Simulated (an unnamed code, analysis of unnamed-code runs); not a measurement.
# The vacancy V_Br (site 2) in Li6MgBr8 (Fm-3m) at charge +1, part 2 of 2

How does the lattice of Li6MgBr8 (Fm-3m) respond to V_Br (site 2) at charge +1, and which states lie at the filling edge? The model is a cell of 120 host atoms with 1 Br taken out.

unnamed code; plane-wave PAW DFT, PBEsol; relaxation and single points of a defect supercell at fixed charge in a uniform background.

So far: The structure; Relaxation, PBEsol.

## Step 3: Single point on the relaxed structure

Level of this step: plane-wave PAW DFT, PBEsol; single point of a charged defect supercell on the structure relaxed with PBEsol (unnamed code).

This run also reports how far each state near the gap is spread.

Input file qp1.point/input.yaml:

```yaml
crystal:
  checkpoint: "../qp1.relax_smeared.run"
  host: checkpoint
total_charge: 1
basis:
  ecutwfc: 420
  xc_grid: 2
hamiltonian:
  xc: pbesol
kpoints:
  mp_grid: { grid: [1, 1, 1] }
scf:
  occupations: { method: fermi_dirac, width: 0.01 }
  max_iter: 60
output:
  forces: true
  eigenvalues: true
  charged_corrections:
    epsilon: 3.52
    static_epsilon: 11.03
    defect_position: [0.375, 0.375, 0.375]
  eigenstates: { localisation: true }
  populations: true
  band_densities: [{ bands: [v1, v1] }, { bands: [c1, c1] }]
  write_density: true
  write_potential: true
  volumetric_format: npy
  elf: true
checkpoint:
  read: "../qp1.relax_smeared.run"
  write: "../qp1.point.run"
  compress: false
  write_wavefunctions: false
  write_every: 100000
```

Started as:

```bash
$ dft run input.yaml --threads 4 --pin off --max-ram 7536MiB --backend cpu --events-out ev --progress --plain --runs-dir out
```

Numbers of over 12 decimals in the logs are rounded to 6 here.

The program printed:

```text
[...]
crystal.checkpoint: the structure is that of <dir>, a `relax` run, at its step 4: its result, under pbesol at a charge of 1 e; 119 atoms read, 0 with a starting moment; crystal.structure_sha256 for this input is
[...]
Crystal: 119 atoms, lattice volume = 2552.563 Å³
Basis set: ecut = 420 eV, 49805 PW (Γ), exchange–correlation on 216×216×216 points (8 copies of the dense FFT grid, shifted against one another)
Bands: 451, of which v1, the nominal top of the filled ones, is band 332 counted from 1 (331 counted from 0)
Symmetry: 1 space group operations
[...]
k-points: 1
[...]
Stability of the state it starts from, as read at its close in the unpolarized treatment: not read negative (Ritz values of 1 − χ₀K, real part plus size of imaginary part, from 0.99 to 1.4, by its mixing steps under no symmetry)
[...]
SCF iter   1: F=—  HF=-197625.467503 eV  |F-HF|=—  |Δ(HF+E_count)|=         —  Δρ=4.87e-7  dr2=2.09e-8  ethr=9.95e-12  ⟨swp⟩=5.0  Hψ=1074  notcnv=0
[...]
SCF iter   2: F=-197625.467503 eV  HF=-197625.467503 eV  |F-HF|=4.32e-8  |Δ(HF+E_count)|=   3.63e-8  Δρ=3.16e-7  dr2=9.91e-9  ethr=3.15e-12  ⟨swp⟩=8.0  Hψ=2187  notcnv=0
SCF 1 converged in 2 iterations: F = -197625.467503 eV  dr2 = 9.91e-9
[...]
SCF converged after 2 iterations
Free energy (F): -197625.467503 eV
[...]
Internal energy: -197625.467503 eV  (E = F + TS)
E sigma→0 (E₀):  -197625.467503 eV
Fermi energy:    4.550688 eV
[...]
--- Forces (eV/Å), atoms counted from 1 ---
  atom   1  Li    -0.00046734    -0.00078490     0.00032485
  atom   2  Li    -0.00109297    -0.00044461     0.00055070
  [... 9 atoms left out ...]
  atom  12  Br    -0.00022212    -0.00097009     0.00060744
  [... 1 atom left out ...]
  atom  14  Br    -0.00077594     0.00105251    -0.00188869
  [... 5 atoms left out ...]
  atom  20  Li     0.00098671     0.00118389     0.00122139
  [... 12 atoms left out ...]
  atom  33  Li    -0.00095935     0.00083370    -0.00128738
  [... 12 atoms left out ...]
  atom  46  Li    -0.00134437    -0.00008257     0.00023330
  [... 15 atoms left out ...]
  atom  62  Li     0.00230558    -0.00014728    -0.00012816
  [... 6 atoms left out ...]
  atom  69  Br    -0.00048683    -0.00129339     0.00077746
  [... 3 atoms left out ...]
  atom  73  Br    -0.00070176     0.00035549    -0.00066511
  [... 1 atom left out ...]
  atom  75  Li     0.00024495    -0.00121924     0.00096329
  [... 18 atoms left out ...]
  atom  94  Li    -0.00042204     0.00033129    -0.00234993
  [... 25 atoms left out ...]
  max |Σ_I F_I| component: 1.05e-5 eV/Å
--- Charged-cell corrections in eV (Makov–Payne, q = +1.000 e, ε = 3.520 of the electrons, 11.030 with the ions) ---
[...]
E_corr1          = +0.432275  (monopole, q²α_M/2εL)
  F Makov-Payne    = n/a  (the rows are of the electrons' constant alone; dft place-levels tells what screens the charge)
[...]
--- Band table (eV) ---
[...]
--- Löwdin populations: 119 sites ---
  site symbol       q [e]
     0     Li      2.3912
     1     Li      2.3912
  [... 9 atoms left out ...]
    11     Br      7.5580
  [... 1 atom left out ...]
    13     Br      7.5580
  [... 5 atoms left out ...]
    19     Li      2.3788
  [... 12 atoms left out ...]
    32     Li      2.3788
  [... 12 atoms left out ...]
    45     Li      2.3788
  [... 15 atoms left out ...]
    61     Li      2.3788
  [... 6 atoms left out ...]
    68     Br      7.5580
  [... 3 atoms left out ...]
    72     Br      7.5580
  [... 1 atom left out ...]
    74     Li      2.3788
  [... 18 atoms left out ...]
    93     Li      2.3789
  [... 25 atoms left out ...]
  spilling = 0.007145 (of n_electrons = 664.000000)
--- Band densities, each state counted as filled ---
  window                                       electrons  max residual (eV)  cut levels
  bands: [v1, v1]                               2.000000            8.3e-10           1
  bands: [c1, c1]                               2.000000             4.7e-4           0
```

Run time: 17 s. Hardware: 4 threads of Intel Xeon Platinum 8488C (Sapphire Rapids), shared host; peak memory 3.5 GiB.

From eigenstates.tsv, first k-point; energies on the run's zero. The participation number counts the atoms that a state is spread over, of 119; bands count from 0.

| spin | band | energy (eV) | occupation | participation | largest share on | share |
| --- | --- | --- | --- | --- | --- | --- |
| both | 326 | 2.180 | 2.00 | 59.1 | Br68 | 0.03 |
| both | 327 | 2.180 | 2.00 | 56.8 | Br82 | 0.03 |
| both | 328 | 2.181 | 2.00 | 56.1 | Br37 | 0.03 |
| both | 329 | 2.298 | 2.00 | 64.1 | Br101 | 0.03 |
| both | 330 | 2.298 | 2.00 | 64.9 | Br88 | 0.03 |
| both | 331 | 2.298 | 2.00 | 64.2 | Br54 | 0.03 |
| both | 332 | 6.792 | 0.00 | 41.0 | Li20 | 0.06 |
| both | 333 | 7.209 | 0.00 | 54.2 | Li20 | 0.04 |
| both | 334 | 7.822 | 0.00 | 104.0 | Br112 | 0.02 |
| both | 335 | 7.981 | 0.00 | 110.1 | Li110 | 0.02 |
| both | 336 | 7.981 | 0.00 | 101.6 | Li107 | 0.02 |

Under PBEsol at the zone centre alone, the highest filled state is spread over 64 of 119 atoms, and the lowest empty one, 4.49 eV above it, is spread over 41 of 119 atoms.

Löwdin populations of the atoms near the centre, and their excess over far atoms of the same element, which can also hold differences between inequivalent host sites (the log counts sites from 0):

| atom | distance from the centre (Å) | electrons | excess |
| --- | --- | --- | --- |
| Li62 | 3.00 | 2.379 | -0.012 |
| Li75 | 3.00 | 2.379 | -0.012 |
| Li20 | 3.00 | 2.379 | -0.012 |
| Li94 | 3.00 | 2.379 | -0.012 |
| Li33 | 3.00 | 2.379 | -0.012 |
| Li46 | 3.01 | 2.379 | -0.012 |
| Br14 | 3.75 | 7.558 | 0.003 |
| Br73 | 3.75 | 7.558 | 0.003 |

Smooth density of the highest filled band in the ac plane at fractional y = 0.375, through the centre, with atoms of Br within 0.45 Å of it.

Ten even steps from '0' (-0.10 × 1e-3 Å⁻³) to '9' (5.06 × 1e-3 Å⁻³), each cell a mean:
```
0122210000001111000000011110000000011100000
0258875200012564321000124444310001234653100
0159606841002593055200026612751000365158410
0015867972000144159520002553563100148724520
0000245542000001234320000112221100002343210
0000000110000000000000000000000000000000000
0000000000000000000000011110000000011100000
0011332100001332110000135653100000135652100
0012214420001353022100025622421000134235310
0012531221000122035310002333763100025634420
0000133211000001123310000124553100001355320
0000000000000000000000000000110000000001100
0011110000000000000000011100000000122100000
0013543100000000000000024542100001368741000
0012201210000000000000012201210000144123200
0001343321000000000000001223431000024556420
0000023321000000000000000013321000001356420
0000000000000000000000000000000000000001100
0112210000000000000000000000000000122100000
0258874200001332221000012233200001368863100
0159617731001352034200014302531001378248510
0025746962000023125310002441331000137748841
0001256652000000112110000112110000002467531
0000001110000000000000000000000000000001110
```
Columns run along a (15.3 Å), rows up along c (15.3 Å). Atoms in or near the plane, at fractional coordinates: Br at (0.12, 0.12), Br at (0.13, 0.38), Br at (0.38, 0.13), Br at (0.37, 0.88), Br at (0.13, 0.62), Br at (0.12, 0.88), Br at (0.38, 0.62), Br at (0.87, 0.38), Br at (0.62, 0.13), Br at (0.62, 0.38), Br at (0.88, 0.12), Br at (0.87, 0.87), Br at (0.62, 0.62), Br at (0.62, 0.88) and more.

Smooth density of the lowest empty band in the ac plane at fractional y = 0.375, through the centre, with atoms of Br within 0.45 Å of it.

Ten steps, logarithmic in the rise over the least value, from '0' (0.00 × 1e-2 Å⁻³) to '9' (1.90 × 1e-2 Å⁻³), each cell a mean:
```
2111111222221223455544210112345554322112222
1013432012210233223443204554123443113320122
2113434301220244343123203444411232034344102
3321222310233223445201221111210122114544202
4443210001344443222101222211111223210122124
5555432222344555543322223333333333322222345
6665433222233456665543211223333333221123455
5554311112210124455543202211233333101221245
4422335520210354322343204532112333101245313
3312677750344257777412311554310233211245521
2321256633567764566411232123310123321123300
3321111346788888765321122332222222222222223
4310212567899999998764102123444432000123444
5533676357899999999986337752455542034422455
6653357736899999999998637853356654234443145
5665325752689999999999863665335655423444214
4555422430468899999999876334303455542123102
3344432101246788999998876531012344443211012
2112222222111245678887653211122233221112222
1002211122210366654565326765112222002220122
2014422112332245677322137865302332012234112
3312443311344443346510103653334444312334302
3432112201344555543211222112355555432122102
3333321111234455665543332334456665543211112
```
Columns run along a (15.3 Å), rows up along c (15.3 Å). Atoms in or near the plane, at fractional coordinates: Br at (0.12, 0.12), Br at (0.13, 0.38), Br at (0.38, 0.13), Br at (0.37, 0.88), Br at (0.13, 0.62), Br at (0.12, 0.88), Br at (0.38, 0.62), Br at (0.87, 0.38), Br at (0.62, 0.13), Br at (0.62, 0.38), Br at (0.88, 0.12), Br at (0.87, 0.87), Br at (0.62, 0.62), Br at (0.62, 0.88) and more.

Valence density in the ac plane at fractional y = 0.375, through the centre, with atoms of Br within 0.45 Å of it. It is the smooth field of the valence electrons, not physical close to the nuclei.

Values in units of 1e-1 e/Å³, 13 rows by 16 columns, each cell a mean:
```
2.1 5.8 2.8 0.5 1.8 5.3 2.5 0.5 2.2 6.1 2.9 0.5 1.8 5.3 2.5 0.5
1.8 8.3 8.3 2.7 1.7 8.5 8.0 2.8 1.8 8.1 8.4 2.6 1.8 8.4 8.1 2.7
0.5 2.0 5.5 2.5 0.5 2.2 6.0 2.9 0.5 1.9 5.2 2.3 0.5 2.2 6.0 2.8
1.0 2.2 0.9 0.3 0.9 2.2 1.1 0.5 1.3 2.5 0.9 0.3 0.9 2.6 1.3 0.5
2.0 9.0 7.0 1.7 1.9 9.0 7.0 1.8 2.6 9.0 7.0 1.3 1.6 8.9 7.2 2.2
0.9 4.4 8.1 4.2 0.6 4.4 8.1 4.1 0.9 4.7 8.1 3.3 0.5 3.8 7.9 4.5
1.0 1.8 1.3 0.8 0.2 0.2 0.8 0.9 1.2 1.7 1.1 0.8 0.9 1.4 1.1 0.9
2.0 8.7 6.6 1.3 0.1 0.0 0.0 0.2 3.0 8.7 6.0 0.9 2.4 8.7 6.2 1.1
0.7 5.2 8.4 4.3 0.3 0.0 0.0 0.1 0.8 6.0 8.8 2.9 0.8 5.8 8.7 3.8
0.6 0.7 1.3 1.1 0.6 0.6 0.2 0.1 0.5 0.9 1.4 0.9 0.5 0.8 1.6 1.2
2.3 7.3 4.1 0.5 1.9 7.7 5.1 0.9 2.9 7.8 4.3 0.5 1.8 7.2 4.7 0.8
1.5 7.4 8.7 3.2 0.9 6.8 8.6 4.1 1.7 7.2 9.0 2.7 1.1 7.2 8.5 4.0
0.7 1.4 3.7 2.0 0.5 0.9 2.9 2.0 0.7 1.3 3.1 1.5 0.4 1.1 3.5 2.3
```
Columns run along a (15.3 Å), rows up along c (15.3 Å). Atoms in or near the plane, at fractional coordinates: Br at (0.12, 0.12), Br at (0.13, 0.38), Br at (0.38, 0.13), Br at (0.37, 0.88), Br at (0.13, 0.62), Br at (0.12, 0.88), Br at (0.38, 0.62), Br at (0.87, 0.38), Br at (0.62, 0.13), Br at (0.62, 0.38), Br at (0.88, 0.12), Br at (0.87, 0.87), Br at (0.62, 0.62), Br at (0.62, 0.88) and more.

From the caveats of place-levels on the PBEsol run of this state at the zone centre alone, each cut to its opening words:

- charge +1: its only k-point is the zone centre, where a defect's energies can be off by tenths of an eV or more

## Step 4: Outcome

```yaml
charge: +1
total_moment: none, the run has no spin polarisation
energy_gained_in_the_first_finished_relaxation_of_this_state_as_set_up: 1.68 eV, from the randomly displaced start
largest_displacement_from_the_ideal_sites: 0.29 Å
atoms_nearest_to_the_centre: Li 3.00, Li 3.00, Li 3.00, Li 3.00, Li 3.00, Li 3.01 Å
correction_by_place_levels_image_charge_and_alignment_pbesol: 0.03 eV
highest_filled_state_at_the_first_k_point: spread over 64 of 119 atoms
lowest_empty_state_at_the_first_k_point: 4.49 eV above it, spread over 41 of 119 atoms
```

In words: At charge +1 the cell relaxes by 1.68 eV from its start (a figure that depends in part on that start) in its first finished relaxation; after the last one (PBEsol) atoms stand up to 0.29 Å from the ideal sites; at the first k-point the highest filled state is spread over 64 of 119 atoms and the lowest empty one lies 4.49 eV above it. place-levels (PBEsol) holds charge +1 at 0 μB, and puts (+1/0) at 3.79 eV above the valence top, with a gap of 4.69 eV. The energy fell by 1.677 eV from the randomly displaced start; against the sites as typed, Li62 ends farthest off, by 0.29 Å, once the mean shift is taken out. Against a neutral run at the same places, place-levels reads the difference in charge as narrow (1.93 Å where it is widest against the cell, wide from 2.17 Å); the carrier so read can be that of either run. What this leaves open: PBEsol makes the gap too small and tends to spread out bound carriers.

[Logs are printed without paths, hosts, clocks, repeated set-up lines and the standing remarks that a program may print on its own settings, such as how far it seeks lower states.]

[Hosts, paths, dates, database ids (printed as entryN), source tags and the programs' standing remarks are cut or masked in the printed files.]

[A defect's name tells the site on which it was built; relaxed atoms can leave that site.]

[For some hosts the program warned that the k-mesh of the response run may be too coarse for force constants and the static dielectric constant; such warnings are not shown here.]
